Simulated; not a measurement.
## NaNbO3 (Lueshite): converging the G0W0 gap

Aim: see how the G0W0 gap of NaNbO3 (Lueshite) on LDA moves with empty bands and screening cutoff, and what each rung costs.

Program: an electronic-structure code. Level of theory: G0W0 on LDA, plane waves, PAW. Results are calculated unless marked as measured.

### Step 1. The structure

The structure is trigonal, space group R3c (No. 161). Conventional cell: a = 5.486 Å, b = 5.486 Å, c = 13.730 Å, α = 90.00°, β = 90.00°, γ = 120.00°. Nearest to Na lie 6 O at 2.42 to 2.50 Å. Nearest to Nb lie 6 O at 1.89 to 2.10 Å. Nearest to O lie 2 Nb at 1.89 to 2.10 Å and 2 Na at 2.42 to 2.50 Å. Farther neighbours and most contacts between anions are not listed.

Geometry: measured cell, ions relaxed with LDA. The runs that relaxed it are not among those shown. The default PAW set here is soft_2. Its files were made with PBE.

### Step 2. 107 empty bands, screening to 54 eV

G0W0 replaces the xc potential by the self-energy, built once from these orbitals. Only a window of levels is corrected, while the sums run over the empty bands that the input names.

input.yaml reads:

```yaml
crystal:
  lattice:
    - [2.7428292764, 1.5835732211, 4.576709489]
    - [-2.7428292764, 1.5835732211, 4.576709489]
    - [0.0, -3.1671464421, 4.576709489]
  atoms:
    - { symbol: Na, position: [0.0019519153, 0.0019519153, 0.0019519153] }
    - { symbol: Na, position: [0.5019519153, 0.5019519153, 0.5019519153] }
    - { symbol: Nb, position: [0.7394924672, 0.7394924672, 0.7394924672] }
    - { symbol: Nb, position: [0.2394924672, 0.2394924672, 0.2394924672] }
    - { symbol: O, position: [0.9705623908, 0.4124732411, 0.5405199856] }
    - { symbol: O, position: [0.4124732411, 0.5405199856, 0.9705623908] }
    - { symbol: O, position: [0.5405199856, 0.9705623908, 0.4124732411] }
    - { symbol: O, position: [0.9124732411, 0.4705623908, 0.0405199856] }
    - { symbol: O, position: [0.0405199856, 0.9124732411, 0.4705623908] }
    - { symbol: O, position: [0.4705623908, 0.0405199856, 0.9124732411] }
kpoints:
  mp_grid: { grid: [4, 4, 4] }
hamiltonian:
  xc: lda
scf:
  occupations: { method: fixed }
gw:
  n_empty_bands: 107
  ecut_chi: 54
  qp_bands: [v3, c3]
  qp_kpoints: band_edges
  screening: { model: contour_deformation }
```

Launch:

```
$ dft run input.yaml --threads 3 --pin off --max-ram 92160MiB --backend cuda --events-out ev --progress --plain --runs-dir out --devices 1 --max-vram 13GiB  # rebuilt from the run's record
```

Numbers of over 12 decimals in the logs are rounded to 6 here.

Log:

```text
GPUs: using 1 of 1 available (devices: 1).
Engine: dft, x86_64-unknown-linux-gnu
Pseudopotentials: kind: paw
Pseudopotential: Na, paw, valence charge 9, recommended cutoff 420 eV (normal), Na.paw
Pseudopotential: Nb, paw, valence charge 13, recommended cutoff 420 eV (normal), Nb.paw
Pseudopotential: O, paw, valence charge 6, recommended cutoff 420 eV (normal), O.paw
Functional definition: SPW92
  exchange = slater_x
  correlation = pw_c
device memory: the entry about to start is reckoned to put 2.7 GiB on a device that reports 51.0 GiB free (of which the cap on the GPU budget leaves the run 13.0 GiB)
GPU FFT provider: cuFFT
GPU libraries: cuBLAS 13.8.2, cuFFT 12.4.0, cuSOLVER 12.3.4
Crystal: 10 atoms, lattice volume = 119.273 Å³
Basis set: ecut = 420 eV, 2331 PW (Γ)
Bands: 50, of which v1, the nominal top of the filled ones, is band 40 counted from 1 (39 counted from 0)
Symmetry: 6 space group operations
Space group: R3c (ITA 161), of the structure as read, at distance tolerance 4.9e-5 Å
k-points: 13 of 64 (time reversal used)
Non-local potential: Na, projectors of the file, l = 0: 3, l = 1: 2, l = 2: 1
Non-local potential: Nb, projectors of the file, l = 0: 3, l = 1: 2, l = 2: 2, l = 3: 1
Non-local potential: O, projectors of the file, l = 0: 2, l = 1: 2, l = 2: 1
PAW form: soft (Blöchl's): semilocal exchange-correlation on the pseudo side does not see the compensation charge
PAW frozen core: Na, regenerated for the run's functional, and the local potential with it (the file was generated under x = pbe(κ = 0.804, μ = 0.219515), c = pbe(β = 0.066725))
PAW frozen core: Nb, regenerated for the run's functional, and the local potential with it (the file was generated under x = pbe(κ = 0.804, μ = 0.219515), c = pbe(β = 0.066725))
PAW frozen core: O, regenerated for the run's functional, and the local potential with it (the file was generated under x = pbe(κ = 0.804, μ = 0.219515), c = pbe(β = 0.066725))
PAW one-centre angular grid: Na, 110 points (default); XC on 64 Gauss nodes
PAW one-centre angular grid: Nb, 590 points (default); XC on 64 Gauss nodes
PAW one-centre angular grid: O, 110 points (default); XC on 64 Gauss nodes
Initial density: superposition of atomic densities (neutral atoms: chi_scale 0, normalization atom), corrected by the library's trained network
Initial wavefunctions: pseudopotential atomic-orbital guess
GPU buffer pool allocated for 64000 grid points (all kernels)
GPU transforms: local potential and band sums: pruned to the plane-wave sphere, on 40×40×40
Functional: x = slater, c = lda
SCF iter   1: F=—  HF=-15160.663915 eV  |F-HF|=—  |Δ(HF+E_count)|=         —  Δρ=1.90e-2  dr2=3.89e-1  ethr=1.77e-3  ⟨swp⟩=5.0  Hψ=2265  notcnv=0  defer=98
preconditioner: auto → Resta (q_TF=auto, 2.553 Å⁻¹)  ε∞=4.4  [insulator: Δε(μ)=2.504 eV  Ē_g=14.366 eV  n_scr=26 (ndim 8)  ℏωp=26.3 eV  f_vac=0.048  ε∞_Penn≈4.4]
SCF iter   2: F=—  HF=-15160.582194 eV  |F-HF|=—  |Δ(HF+E_count)|=   8.17e-2  Δρ=7.40e-3  dr2=5.07e-2  ethr=4.86e-4  ⟨swp⟩=2.0  Hψ=1029  notcnv=0  defer=99
SCF iter   3: F=—  HF=-15160.571257 eV  |F-HF|=—  |Δ(HF+E_count)|=   1.09e-2  Δρ=2.60e-3  dr2=6.56e-3  ethr=6.34e-5  ⟨swp⟩=2.0  Hψ=890  notcnv=0  defer=104
SCF iter   4: F=—  HF=-15160.569258 eV  |F-HF|=—  |Δ(HF+E_count)|=   2.00e-3  Δρ=5.47e-4  dr2=3.44e-4  ethr=8.20e-6  ⟨swp⟩=2.0  Hψ=845  notcnv=0  defer=104
SCF iter   5: F=—  HF=-15160.569188 eV  |F-HF|=—  |Δ(HF+E_count)|=   7.06e-5  Δρ=1.35e-4  dr2=2.96e-5  ethr=4.30e-7  ⟨swp⟩=2.2  Hψ=1120  notcnv=0  defer=45
SCF iter   6: F=—  HF=-15160.569185 eV  |F-HF|=—  |Δ(HF+E_count)|=   3.34e-6  Δρ=3.52e-5  dr2=1.93e-6  ethr=3.70e-8  ⟨swp⟩=2.5  Hψ=967  notcnv=0  defer=45
SCF iter   7: F=-15160.569184 eV  HF=-15160.569184 eV  |F-HF|=1.04e-8  |Δ(HF+E_count)|=   3.72e-7  Δρ=5.41e-6  dr2=4.31e-8  ethr=1.25e-10  ⟨swp⟩=8.1  Hψ=2650  notcnv=0
SCF 1 converged in 7 iterations: F = -15160.569184 eV  dr2 = 4.31e-8
  greatest PAW one-centre occupation: 0.999 electrons in one spin orbital (limit 2), on the Na atom at site 1 (counted from 0), in its partial waves of l = 0
device memory: the entry about to start is reckoned to put 3.4 GiB on a device that reports 47.8 GiB free (of which the cap on the GPU budget leaves the run 13.0 GiB)
NSCF: frozen V_eff on 13 k-points
the band table was solved once the SCF had ended and its energy, with any forces and stress, was formed, with the checks that follow a solve (2391 applications of the Hamiltonian). They found nothing against the state; the energy, forces and stress were not computed again (output.eigenvalues in the input reference)
device memory: the entry about to start is reckoned to put 4.1 GiB on a device that reports 47.8 GiB free (of which the cap on the GPU budget leaves the run 13.0 GiB)
NSCF: frozen V_eff on 13 k-points
G₀W₀ screening: q 1/13
[... further progress lines ...]
device memory: the entry about to start is reckoned to put 0.8 GiB on a device that reports 47.3 GiB free (of which the cap on the GPU budget leaves the run 13.0 GiB)
NSCF: frozen V_eff on 1 k-points
device memory: the entry about to start is reckoned to put 0.8 GiB on a device that reports 47.3 GiB free (of which the cap on the GPU budget leaves the run 13.0 GiB)
NSCF: frozen V_eff on 1 k-points
device memory: the entry about to start is reckoned to put 0.8 GiB on a device that reports 47.3 GiB free (of which the cap on the GPU budget leaves the run 13.0 GiB)
NSCF: frozen V_eff on 1 k-points
SCF converged after 7 iterations
Free energy (F): -15160.569184 eV
Harris-Foulkes:  -15160.569184 eV  (|F-HF|=1.04e-8)
Internal energy: -15160.569184 eV  (E = F + TS)
E sigma→0 (E₀):  -15160.569184 eV
Fermi energy:    6.995906 eV
--- Per-component energies (eV) ---
  E_band       = -740.094834
  E_kinetic    = 2077.016731
  E_local      = -6151.738955  (includes V_loc(G=0)·N_el)
  E_nonlocal   = 769.912664
  E_hartree    = 2084.367206
  E_xc         = -861.199857
  E_vxc        = -1085.185627  (∫ρ·V_xc dr)
  E_paw        = -7298.695305  (= ΣΔE_a)
  E_vpaw       = -518.839034  (= ΣTr[D̂ρ^β])
  E_aug_tail   = 0.014830  (compensation charges beyond the density's cutoff)
  E_ewald      = -5781.961197
  E_core_change = 1.714698  (= ΣΔE_core)
  E_smearing   = -0.000000  (= −TS)
  E_closure    = -0.000000  (closes the sum)
  Σ components = -15160.569184   (vs F -15160.569184, Δ=0.00e0)
--- Band table (eV; the first three rows and the last of 13) ---
  k-point 0: bands = [... 36 lower, 6.1984, 6.8897, 6.9958, 6.9958, 9.7189, 9.7189, 10.0764, 12.3634, ... 6 higher]
  k-point 1: bands = [... 36 lower, 6.2442, 6.7565, 6.8516, 6.8815, 10.0265, 10.2005, 10.4102, 11.9649, ... 6 higher]
  k-point 2: bands = [... 36 lower, 6.4624, 6.4624, 6.5718, 6.5718, 10.8468, 10.8468, 11.3444, 11.3444, ... 6 higher]
  k-point 12: bands = [... 36 lower, 6.3502, 6.3502, 6.5219, 6.5219, 11.1451, 11.1451, 11.4269, 11.4269, ... 6 higher]
--- G₀W₀: contour deformation, 6 samples at zero and on the imaginary axis and 2 off it, 64 q-points, 107 empty bands' worth ---
  eigenvalues of the whole cell's RPA ε∞ on this k-mesh (on a slab, of 1 + 4πα/V) = 5.1020, 5.3845, 5.3845; static W/v taken at q = 0 is 0.189032
  bands read: the sum over 147 bands ends inside a degenerate multiplet in 4 slots, whose members it reads at an even weight; the widest, k=12: bands 147 to 150 (counted from 1) at 1/4 each
  gw.qp_kpoints: band_edges: 13 of 13 stored k-points solved, in 1 pass; an edge of the gap read off the rows below is read off those points alone
    ik  band        ε_KS         Σx   Σc(E_QP)       V_xc       Z   E_QP_lin       E_QP  E_QP is
     0    38      6.8897   -25.7720     4.9220   -20.8400  0.7333     6.8797     6.8797  root
     0    39      6.9958   -25.7105     4.8739   -20.8410  0.7331     7.0000     7.0000  root
     0    40      6.9958   -25.7105     4.8739   -20.8410  0.7331     7.0000     7.0000  root
     0    41      9.7189   -13.5241    -4.2191   -19.3919  0.7820    11.4081    11.3676  root
     0    42      9.7189   -13.5241    -4.2191   -19.3919  0.7820    11.4081    11.3676  root
     0    43     10.0764   -13.9302    -4.1860   -19.7493  0.7763    11.7529    11.7095  root
     1    38      6.7565   -25.6063     4.8878   -20.7016  0.7318     6.7396     6.7396  root
     1    39      6.8516   -25.6032     4.8818   -20.7051  0.7319     6.8353     6.8353  root
     1    40      6.8815   -25.7026     4.8981   -20.7910  0.7321     6.8680     6.8680  root
     1    41     10.0265   -13.5676    -4.3880   -19.6154  0.7794    11.7306    11.6863  root
     1    42     10.2005   -13.7617    -4.3270   -19.7604  0.7762    11.9189    11.8722  root
     1    43     10.4102   -13.8296    -4.4212   -19.9282  0.7731    12.1366    12.0875  root
     2    38      6.4624   -25.3571     4.9024   -20.4043  0.7290     6.4121     6.4121  root
     2    39      6.5718   -25.4061     4.8934   -20.4709  0.7292     6.5300     6.5301  root
     2    40      6.5718   -25.4061     4.8934   -20.4709  0.7292     6.5300     6.5301  root
     2    41     10.8468   -13.8061    -4.6574   -20.1546  0.7683    12.5939    12.5379  root
     2    42     10.8468   -13.8061    -4.6574   -20.1546  0.7683    12.5939    12.5379  root
     2    43     11.3444   -14.0523    -4.7566   -20.5268  0.7596    13.1287    13.0623  root
     3    38      6.5716   -25.2714     4.8556   -20.3749  0.7299     6.5306     6.5306  root
     3    39      6.5921   -25.4791     4.9178   -20.5189  0.7301     6.5496     6.5496  root
     3    40      6.9809   -25.7649     4.9049   -20.8550  0.7325     6.9759     6.9759  root
     3    41      9.8235   -13.7064    -4.2088   -19.5645  0.7804    11.5144    11.4728  root
     3    42     10.6738   -14.2787    -4.4149   -20.3790  0.7677    12.4122    12.3592  root
     3    43     10.7340   -14.2776    -4.3639   -20.3318  0.7671    12.4786    12.4243  root
[...]
11    42     10.6701   -14.3495    -4.4005   -20.4435  0.7677    12.4171    12.3636  root
    11    43     11.6154   -14.8490    -4.7475   -21.3425  0.7509    13.4373    13.3614  root
    12    38      6.3502   -25.2268     4.9216   -20.2337  0.7278     6.2787     6.2789  root
    12    39      6.5219   -25.4658     4.9574   -20.4484  0.7287     6.4618     6.4619  root
    12    40      6.5219   -25.4658     4.9574   -20.4484  0.7287     6.4618     6.4619  root
    12    41     11.1451   -13.3957    -4.8718   -19.9445  0.7645    12.8825    12.8221  root
    12    42     11.1451   -13.3957    -4.8718   -19.9445  0.7645    12.8825    12.8221  root
    12    43     11.4269   -14.3813    -4.8063   -20.9322  0.7561    13.2430    13.1715  root
```

The job ended after 19 s (1 × NVIDIA H100 80GB HBM3 (shared by 6 runs) with 3 threads of AMD EPYC 7R13 (Zen 3), shared host; peak memory 1.2 GiB).

Numbers from this step:

* bands summed: 147
* RPA ε∞ on this mesh (eigenvalues): 5.102, 5.384, 5.384
* plane waves in the screening matrix: 113
* q-points in the mesh: 64
* G0W0 gap on the mesh: 4.368 eV
* k of the valence top: 0, 0, 0
* k of the conduction bottom: 0, 0, 0
* starting gap on the mesh: 2.723 eV
* Z at the valence top: 0.7331
* Z at the conduction bottom: 0.7820
* least direct G0W0 gap on the computed points: 4.368 eV

The gap on the mesh goes from 2.72 eV to 4.37 eV, a correction of +1.64 eV. Between the two edge states, bare exchange in place of the xc potential would open the gap by 10.74 eV, and correlation takes back 9.09 eV.

### Step 3. 303 empty bands, screening to 108 eV

Another rung: the empty bands reach about as high as the screening cutoff, so the two stay in balance.

input.yaml, as its differences from that of step 2:

```diff
@@ -23,4 +23,4 @@
 gw:
-  n_empty_bands: 107
-  ecut_chi: 54
+  n_empty_bands: 303
+  ecut_chi: 108
   qp_bands: [v3, c3]
```

Log:

```text
GPUs: using 1 of 1 available (devices: 1).
[...]
GPU FFT provider: cuFFT
GPU libraries: cuBLAS 13.8.2, cuFFT 12.4.0, cuSOLVER 12.3.4
Crystal: 10 atoms, lattice volume = 119.273 Å³
Basis set: ecut = 420 eV, 2331 PW (Γ)
Bands: 50, of which v1, the nominal top of the filled ones, is band 40 counted from 1 (39 counted from 0)
Symmetry: 6 space group operations
[...]
k-points: 13 of 64 (time reversal used)
[...]
GPU buffer pool allocated for 64000 grid points (all kernels)
[...]
SCF iter   1: F=—  HF=-15160.663915 eV  |F-HF|=—  |Δ(HF+E_count)|=         —  Δρ=1.90e-2  dr2=3.89e-1  ethr=1.77e-3  ⟨swp⟩=5.0  Hψ=2265  notcnv=0  defer=98
[...]
SCF iter   7: F=-15160.569184 eV  HF=-15160.569184 eV  |F-HF|=1.04e-8  |Δ(HF+E_count)|=   3.72e-7  Δρ=5.41e-6  dr2=4.31e-8  ethr=1.25e-10  ⟨swp⟩=8.1  Hψ=2650  notcnv=0
SCF 1 converged in 7 iterations: F = -15160.569184 eV  dr2 = 4.31e-8
[...]
NSCF: frozen V_eff on 13 k-points
[...]
G₀W₀ screening: q 1/13
[... further progress lines ...]
[...]
SCF converged after 7 iterations
Free energy (F): -15160.569184 eV
[...]
Internal energy: -15160.569184 eV  (E = F + TS)
E sigma→0 (E₀):  -15160.569184 eV
Fermi energy:    6.995906 eV
[...]
--- Band table (eV; the first three rows and the last of 13) ---
  k-point 0: bands = [... 36 lower, 6.1984, 6.8897, 6.9958, 6.9958, 9.7189, 9.7189, 10.0764, 12.3634, ... 6 higher]
  k-point 1: bands = [... 36 lower, 6.2442, 6.7565, 6.8516, 6.8815, 10.0265, 10.2005, 10.4102, 11.9649, ... 6 higher]
  k-point 2: bands = [... 36 lower, 6.4624, 6.4624, 6.5718, 6.5718, 10.8468, 10.8468, 11.3444, 11.3444, ... 6 higher]
  k-point 12: bands = [... 36 lower, 6.3502, 6.3502, 6.5219, 6.5219, 11.1451, 11.1451, 11.4269, 11.4269, ... 6 higher]
[...]
0    38      6.8897   -25.7720     4.6675   -20.8400  0.7255     6.6240     6.6253  root
     0    39      6.9958   -25.7105     4.6181   -20.8410  0.7249     6.7432     6.7443  root
     0    40      6.9958   -25.7105     4.6181   -20.8410  0.7249     6.7432     6.7443  root
     0    41      9.7189   -13.5241    -4.6010   -19.3919  0.7762    11.0081    10.9856  root
     0    42      9.7189   -13.5241    -4.6010   -19.3919  0.7762    11.0081    10.9856  root
     0    43     10.0764   -13.9302    -4.5630   -19.7493  0.7703    11.3565    11.3325  root
     1    38      6.7565   -25.6063     4.6356   -20.7016  0.7240     6.4861     6.4874  root
     1    39      6.8516   -25.6032     4.6311   -20.7051  0.7239     6.5833     6.5846  root
[...]
12    40      6.5219   -25.4658     4.7164   -20.4484  0.7211     6.2191     6.2209  root
    12    41     11.1451   -13.3957    -5.2500   -19.9445  0.7580    12.4777    12.4440  root
    12    42     11.1451   -13.3957    -5.2500   -19.9445  0.7580    12.4777    12.4440  root
    12    43     11.4269   -14.3813    -5.2010   -20.9322  0.7489    12.8166    12.7769  root
```

It took 31 s on 1 × NVIDIA H100 80GB HBM3 (shared by 6 runs) with 3 threads; peak memory 1.5 GiB; 53 s of CPU time.

This step gave:

```
bands summed                                 : 343
RPA ε∞ on this mesh (eigenvalues)            : 5.046, 5.331, 5.331
plane waves in the screening matrix          : 313
q-points in the mesh                         : 64
G0W0 gap on the mesh                         : 4.241 eV
k of the valence top                         : 0, 0, 0
k of the conduction bottom                   : 0, 0, 0
starting gap on the mesh                     : 2.723 eV
Z at the valence top                         : 0.7249
Z at the conduction bottom                   : 0.7762
least direct G0W0 gap on the computed points : 4.241 eV
```

Against the run with 4×4×4 mesh, 107 empty bands, screening to 54 eV, the gap moves by −0.13 eV.

### Step 4. 654 empty bands, screening to 180 eV

input.yaml, as its differences from that of step 3:

```diff
@@ -23,4 +23,4 @@
 gw:
-  n_empty_bands: 303
-  ecut_chi: 108
+  n_empty_bands: 654
+  ecut_chi: 180.0
   qp_bands: [v3, c3]
```

Log:

```text
GPUs: using 1 of 1 available (devices: 1).
[...]
GPU FFT provider: cuFFT
GPU libraries: cuBLAS 13.8.2, cuFFT 12.4.0, cuSOLVER 12.3.4
Crystal: 10 atoms, lattice volume = 119.273 Å³
Basis set: ecut = 420 eV, 2331 PW (Γ)
Bands: 50, of which v1, the nominal top of the filled ones, is band 40 counted from 1 (39 counted from 0)
Symmetry: 6 space group operations
[...]
k-points: 13 of 64 (time reversal used)
[...]
1    39      6.8516   -25.6032     4.3947   -20.7051  0.7190     6.3434     6.3483  root
[...]
12    40      6.5219   -25.4658     4.4869   -20.4484  0.7164     5.9856     5.9914  root
    12    41     11.1451   -13.3957    -5.4410   -19.9445  0.7550    12.2765    12.2529  root
    12    42     11.1451   -13.3957    -5.4410   -19.9445  0.7550    12.2765    12.2529  root
    12    43     11.4269   -14.3813    -5.4139   -20.9322  0.7455    12.5910    12.5640  root
[key lines of the parts left out:]
SCF converged after 7 iterations
Free energy (F): -15160.569184 eV
Fermi energy:    6.995906 eV
```

Wall time 63 s (1 × NVIDIA H100 80GB HBM3 (shared by 6 runs) with 3 threads); peak memory 2.5 GiB.

Numbers from this step:

- bands summed: 694
- RPA ε∞ on this mesh (eigenvalues): 5.029, 5.304, 5.304
- plane waves in the screening matrix: 647
- G0W0 gap on the mesh: 4.293 eV
- k of the valence top: 0, 0, 0
- k of the conduction bottom: 0, 0, 0
- starting gap on the mesh: 2.723 eV
- least direct G0W0 gap on the computed points: 4.293 eV

Against the run with 4×4×4 mesh, 303 empty bands, screening to 108 eV, the gap moves by +0.05 eV.

(Part 1 of 2 ends here.)

[Paths, hosts, dates, memory and timing lines, banners, echoed tables and standing remarks are left out of the program output.]

[Logs are printed without paths, hosts, clocks, repeated set-up lines and the standing remarks that a program may print on its own settings, such as how far it seeks lower states.]

[Runs of the session that timed out or met a known fault of the program may be left out.]

[Cells called generated may have been cut or substituted from an entry of the Crystallography Open Database or the Materials Project.]

[Hosts, paths, dates, database ids (printed as entryN), source tags and the programs' standing remarks are cut or masked in the printed files.]
